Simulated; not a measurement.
**The vacancy V_N in GaN (F-43m) at charge +2**

Aim: the structure, spin and electronic states of V_N in GaN (F-43m) with charge +2. The model is a cell of 54 host atoms with 1 N taken out.

Method: plane-wave PAW DFT, r2SCAN and HSE06; relaxation and single points of a defect supercell at fixed charge in a uniform background.

This is a report of a sequence of runs, with most program output left out.

## (1) Set-up

The cell holds 53 atoms: 27 Ga and 26 N. Its edges and angles: a = 9.542 Å, b = 9.542 Å, c = 9.542 Å, α = 60.0°, β = 60.0°, γ = 60.0°. It derives from GaN (space group F-43m). Nearest the centre at fractional (0.417, 0.417, 0.417): Ga28 at 1.95 Å, Ga32 at 1.95 Å, Ga44 at 1.95 Å, Ga27 at 1.95 Å, N26 at 3.18 Å, N22 at 3.18 Å, N10 at 3.18 Å, N31 at 3.18 Å. The cell carries charge +2.

As a file:

```xyz
53
Lattice="0.0000 6.7473 6.7473 6.7473 0.0000 6.7473 6.7473 6.7473 0.0000" Properties=species:S:1:pos:R:3 pbc="T T T"
Ga    0.0000    0.0000    0.0000
N     1.1245    1.1245    1.1245
Ga    2.2491    2.2491    0.0000
N     3.3736    3.3736    1.1245
Ga    4.4982    4.4982    0.0000
N     5.6227    5.6227    1.1245
Ga    2.2491    0.0000    2.2491
N     3.3736    1.1245    3.3736
Ga    4.4981    2.2491    2.2491
N     5.6228    3.3736    3.3736
Ga    6.7473    4.4982    2.2491
N     7.8719    5.6227    3.3736
Ga    4.4982    0.0000    4.4982
N     5.6227    1.1245    5.6227
Ga    6.7473    2.2491    4.4982
N     7.8719    3.3736    5.6227
Ga    8.9964    4.4982    4.4982
N    10.1209    5.6227    5.6227
Ga    0.0000    2.2491    2.2491
N     1.1245    3.3736    3.3736
Ga    2.2491    4.4981    2.2491
N     3.3736    5.6228    3.3736
Ga    4.4982    6.7473    2.2491
N     5.6227    7.8719    3.3736
Ga    2.2491    2.2491    4.4981
N     3.3736    3.3736    5.6228
Ga    4.4981    4.4981    4.4981
Ga    6.7473    6.7473    4.4981
N     7.8719    7.8719    5.6228
Ga    4.4982    2.2491    6.7473
N     5.6227    3.3736    7.8719
Ga    6.7473    4.4981    6.7473
N     7.8719    5.6228    7.8719
Ga    8.9964    6.7473    6.7473
N    10.1209    7.8719    7.8719
Ga    0.0000    4.4982    4.4982
N     1.1245    5.6227    5.6227
Ga    2.2491    6.7473    4.4982
N     3.3736    7.8719    5.6227
Ga    4.4982    8.9964    4.4982
N     5.6227   10.1209    5.6227
Ga    2.2491    4.4982    6.7473
N     3.3736    5.6227    7.8719
Ga    4.4981    6.7473    6.7473
N     5.6228    7.8719    7.8719
Ga    6.7473    8.9964    6.7473
N     7.8719   10.1209    7.8719
Ga    4.4982    4.4982    8.9964
N     5.6227    5.6227   10.1209
Ga    6.7473    6.7473    8.9964
N     7.8719    7.8719   10.1209
Ga    8.9964    8.9964    8.9964
N    10.1209   10.1209   10.1209
```

Screening for the image-charge correction: ε∞ = 6.00, ε0 = 10.56, computed on the host (DFPT, PBEsol).

The cell's shortest repeat is 9.5 Å.

The total moment is held at 1 μB.

## (2) Relaxation, r2SCAN

Random displacements of about 0.05 Å break the site symmetry at the start, so that the relaxation can reach a distorted minimum if there is one. Forces are taken on a 2×2×2 shifted mesh. The cell holds 2 electrons fewer than the neutral one, with a uniform background that keeps it neutral on the whole. The electron count is odd, so at least one spin is unpaired; this run locks the moment at 1 μB.

The input, qp2_M1.relax/input.yaml:

```yaml
crystal:
  lattice:
    - [0.0, 2.24909695, 2.24909695]
    - [2.24909695, 0.0, 2.24909695]
    - [2.24909695, 2.24909695, 0.0]
  atoms:
    - { symbol: Ga, position: [0.0, 0.0, 0.0] }
    - { symbol: "N", position: [0.25, 0.25, 0.25] }
  supercell: [3, 3, 3]
  defects: [{ vacancy: 27 }]
total_charge: 2
basis:
  ecutwfc: 500
  xc_grid: 2
hamiltonian:
  xc: r2scan
  pseudopotentials: { kind: paw, paw: { folder: soft_1 } }
kpoints:
  mp_grid: { grid: [2, 2, 2], shift: [0.5, 0.5, 0.5] }
magnetization:
  spin_polarized: true
  initial_magnetization: 1
  spin_locking: { lock_magnetization: hard }
scf:
  occupations: { method: fixed }
  max_iter: 100
output:
  forces: true
  charged_corrections:
    epsilon: 6.0
    static_epsilon: 10.56
    defect_position: [0.416667, 0.416667, 0.416667]
relax:
  f_tol: 0.02
  max_steps: 60
  random_displacement: { amplitude: 0.05, seed: 1000 }
checkpoint:
  write: "../qp2_M1.relax.run"
  compress: false
  write_wavefunctions: true
  write_every: 100000
```

On the command line:

```console
dft run input.yaml --threads 32 --pin off --max-ram 84787MiB --backend cuda --events-out ev --progress --plain --runs-dir out --max-vram 78GiB
```

Run time: 13 s. Hardware: 1 × NVIDIA GB200 with 32 threads of Arm Neoverse V2, shared host; peak memory 3.4 GiB.

Step by step:

```
step  energy less that of the first step (eV)  largest force component (eV/Å)
   1                                   0.0000                          1.5224
   2                                  -1.1780                          1.0424
   3                                  -1.7635                          0.8143
   4                                  -1.9494                          0.1363
   5                                  -1.9554                          0.0244
   6                                  -1.9558                          0.0071
```

The atoms that moved most (Å, from the sites as typed, ahead of the random displacement, the mean shift of all atoms taken out):

```
atom      dx      dy      dz  length
Ga32   0.111  -0.111   0.112   0.193
Ga28   0.110   0.111  -0.110   0.191
Ga44  -0.109   0.109   0.109   0.189
Ga27  -0.109  -0.108  -0.108   0.188
Ga38  -0.021  -0.002   0.002   0.021
Ga50  -0.002  -0.002   0.021   0.021
Ga46  -0.002   0.021  -0.002   0.021
Ga23   0.002  -0.002  -0.021   0.021
```

The largest force component ends at 0.0071 eV/Å, within the tolerance of 0.02 eV/Å. The energy fell by 1.96 eV, counted from the randomly displaced start.

Neighbours of the ideal centre at the end:

```
atom  distance (Å)
Ga27         2.129
Ga44         2.138
Ga28         2.141
Ga32         2.143
 N26         3.171
 N10         3.171
 N22         3.171
 N43         3.176
 N39         3.176
 N24         3.177
 N12         3.177
 N31         3.177
 N16         3.177
 N45         3.181
 N29         3.182
 N33         3.182
```

## (3) Single point

This run also reports how far each state near the gap is spread, and the spin density at the nuclei.

The input, qp2_M1.semi/input.yaml:

```yaml
crystal:
  checkpoint: "../qp2_M1.relax.run"
  host: checkpoint
total_charge: 2
basis:
  ecutwfc: 500
  xc_grid: 2
hamiltonian:
  xc: r2scan
  pseudopotentials: { kind: paw, paw: { folder: soft_1 } }
kpoints:
  mp_grid: { grid: [2, 2, 2], shift: [0.5, 0.5, 0.5] }
magnetization:
  spin_polarized: true
  initial_magnetization: 1
  spin_locking: { lock_magnetization: hard }
scf:
  occupations: { method: fixed }
  max_iter: 100
output:
  forces: true
  charged_corrections:
    epsilon: 6.0
    static_epsilon: 10.56
    defect_position: [0.416667, 0.416667, 0.416667]
  eigenvalues: true
  eigenstates: { localisation: true }
  efg: {}
checkpoint:
  read: "../qp2_M1.relax.run"
  write: "../qp2_M1.semi.run"
  compress: false
  write_wavefunctions: false
  write_every: 100000
```

The job ended after 5 s (1 × NVIDIA GB200 with 32 threads; peak memory 2.8 GiB; 75 s of CPU time).

From eigenstates.tsv, first k-point; energies on the run's zero. The participation number counts the atoms that a state is spread over, of 53; bands count from 0.

```
spin  band  energy (eV)  occupation  participation  largest share on  share
down   233        8.506        1.00           24.9               N53   0.09
down   234        8.518        1.00           32.2               N18   0.05
down   235        8.716        1.00           33.4               N18   0.05
down   236        8.717        1.00           33.4               N41   0.05
down   237        9.181        1.00           28.2               N14   0.06
down   238        9.181        1.00           28.2               N47   0.06
down   239        9.943        0.00           12.7              Ga44   0.13
down   240       12.321        0.00           47.0              Ga27   0.06
down   241       13.038        0.00           13.4              Ga27   0.23
down   242       13.380        0.00           10.0              Ga44   0.25
down   243       13.381        0.00           10.0              Ga32   0.22
  up   234        8.498        1.00           31.4               N18   0.05
  up   235        8.700        1.00           33.0               N18   0.05
  up   236        8.700        1.00           33.0               N41   0.05
  up   237        9.091        1.00           16.5              Ga44   0.11
  up   238        9.169        1.00           27.8               N14   0.06
  up   239        9.170        1.00           27.8               N47   0.06
  up   240       12.195        0.00           39.0              Ga27   0.09
  up   241       12.808        0.00           14.2              Ga27   0.22
  up   242       13.077        0.00            8.9              Ga44   0.26
  up   243       13.079        0.00            8.8              Ga32   0.25
  up   244       13.974        0.00           44.3              Ga32   0.05
```

Under r2SCAN at the first k-point of a 2×2×2 shifted mesh, the highest filled state is spin down, spread over 28 of 53 atoms, and the lowest empty one, 0.76 eV above it, is spin down, spread over 13 of 53 atoms.

The largest moments in the atoms' spheres: N39 0.03, N43 0.03, N24 0.03, N12 0.03, N31 0.03, N16 0.03 μB.

Isotropic hyperfine couplings from the contact spin densities (Fermi contact term with core polarisation, no dipolar part), the largest:

```
atom  isotope  distance from the centre (Å)  contact spin density (e/Å³)  A (MHz)
Ga27     69Ga                          2.13                        0.414     66.0
Ga44     69Ga                          2.14                        0.271     43.2
Ga28     69Ga                          2.14                        0.260     41.4
Ga32     69Ga                          2.14                        0.253     40.3
 Ga9     69Ga                          4.90                        0.186     29.6
Ga25     69Ga                          4.90                        0.185     29.5
Ga21     69Ga                          4.90                        0.185     29.4
 Ga7     69Ga                          4.90                        0.134     21.4
 Ga3     69Ga                          4.90                        0.134     21.3
Ga19     69Ga                          4.90                        0.133     21.3
```

## (4) Levels and charges at this geometry, HSE06

Exact exchange opens the gap and lessens the self-interaction that spreads bound carriers; this run is a single point, since a relaxation would cost many times more. This run also reports how far each state near the gap is spread, and the spin density at the nuclei.

qp2_M1.hybm/input.yaml, as its differences from qp2_M1.semi/input.yaml of step 3:

```diff
@@ -5,6 +5,6 @@
 basis:
-  ecutwfc: 500
+  ecutwfc: 420
   xc_grid: 2
 hamiltonian:
-  xc: r2scan
+  xc: hse06
   pseudopotentials: { kind: paw, paw: { folder: soft_1 } }
@@ -29,4 +29,3 @@
 checkpoint:
-  read: "../qp2_M1.relax.run"
-  write: "../qp2_M1.semi.run"
+  write: "../qp2_M1.hybm.run"
   compress: false
```

Run time: 30 s. Hardware: 1 × NVIDIA GB200 with 32 threads; peak memory 3.9 GiB; 4.3 min of CPU time.

Under HSE06 at a 2×2×2 shifted mesh the largest force component on this structure is 0.09 eV/Å.

Under HSE06 at the first k-point of a 2×2×2 shifted mesh, the highest filled state is spin up, spread over 14 of 53 atoms, and the lowest empty one, 1.28 eV above it, is spin down, spread over 12 of 53 atoms.

The largest moments in the atoms' spheres: N39 0.02, N43 0.02, N24 0.02, N12 0.02, N31 0.02, N16 0.02 μB.

Isotropic hyperfine couplings from the contact spin densities (Fermi contact term with core polarisation, no dipolar part), the largest:

```
atom  isotope  distance from the centre (Å)  contact spin density (e/Å³)  A (MHz)
Ga27     69Ga                          2.13                        0.362     57.7
Ga44     69Ga                          2.14                        0.251     40.1
Ga28     69Ga                          2.14                        0.241     38.4
Ga32     69Ga                          2.14                        0.234     37.3
 Ga9     69Ga                          4.90                        0.182     29.1
```

From the caveats of place-levels on the HSE06 run of this state at a 2×2×2 shifted mesh, each cut to its opening words:

- charge +2 (1 μB): how wide its charge is, is not read beside other atoms or cores, and a band state would take no correction
- charge +2 (1 μB): its alignment with the host at atomic sites is doubtful: the mean over the far sites moves by -0.2753 eV from their farther parts to their nearer, more than [...]
- charge +2 (1 μB): flagged: stability check not made

## (5) Outcome

```
charge                                                                 : +2
total moment                                                           : 1.00 μB, locked in the input
energy gained in the first finished relaxation of this state as set up : 1.96 eV, from the randomly displaced start
largest displacement from the ideal sites (r2SCAN)                     : 0.19 Å
atoms nearest to the centre (r2SCAN)                                   : Ga 2.13, Ga 2.14, Ga 2.14, Ga 2.14, N 3.17, N 3.17, N 3.17, N 3.18, N 3.18, N 3.18, N 3.18, N 3.18, N 3.18, N 3.18 Å
correction by place-levels, image charge and alignment (HSE06)         : 0.53 eV
highest filled state at the first k-point (r2SCAN, 2×2×2 shifted mesh) : spin down, spread over 28 of 53 atoms
lowest empty state at the first k-point (r2SCAN, 2×2×2 shifted mesh)   : 0.76 eV above it, spin down, spread over 13 of 53 atoms
largest moment in an atom's sphere (r2SCAN, 2×2×2 shifted mesh)        : 0.03 μB on N39, 3.2 Å from the centre; 7 or more others come within a tenth of that
largest contact hyperfine coupling (r2SCAN, 2×2×2 shifted mesh)        : 66 MHz (69Ga, Ga27)
highest filled state at the first k-point (HSE06, 2×2×2 shifted mesh)  : spin up, spread over 14 of 53 atoms
lowest empty state at the first k-point (HSE06, 2×2×2 shifted mesh)    : 1.28 eV above it, spin down, spread over 12 of 53 atoms
largest moment in an atom's sphere (HSE06, 2×2×2 shifted mesh)         : 0.02 μB on N39, 3.2 Å from the centre; 7 or more others come within a tenth of that
largest contact hyperfine coupling (HSE06, 2×2×2 shifted mesh)         : 58 MHz (69Ga, Ga27)
```

**Reading.** At charge +2 the cell relaxes by 1.96 eV from its start (a figure that depends in part on that start) in its first finished relaxation; after the last one (r2SCAN) atoms stand up to 0.19 Å from the ideal sites; at the first k-point (r2SCAN, 2×2×2 shifted mesh) the highest filled state is spread over 28 of 53 atoms and the lowest empty one lies 0.76 eV above it. place-levels (HSE06) holds charge +2 at 1 μB, and puts (+3/+2) at 0.23 eV and (+2/+1) at 0.31 eV above the valence top, with a gap of 3.00 eV. The energy fell by 1.956 eV from the randomly displaced start; against the sites as typed, Ga32 ends farthest off, by 0.19 Å, once the mean shift is taken out. Keep in mind (r2SCAN results): r2SCAN makes the gap too small and tends to spread out bound carriers.

[Logs are printed without paths, hosts, clocks, repeated set-up lines and the standing remarks that a program may print on its own settings, such as how far it seeks lower states.]

[Hosts, paths, dates, database ids (printed as entryN), source tags and the programs' standing remarks are cut or masked in the printed files.]

[A defect's name tells the site on which it was built; relaxed atoms can leave that site.]

[For some hosts the program warned that the k-mesh of the response run may be too coarse for force constants and the static dielectric constant; such warnings are not shown here.]
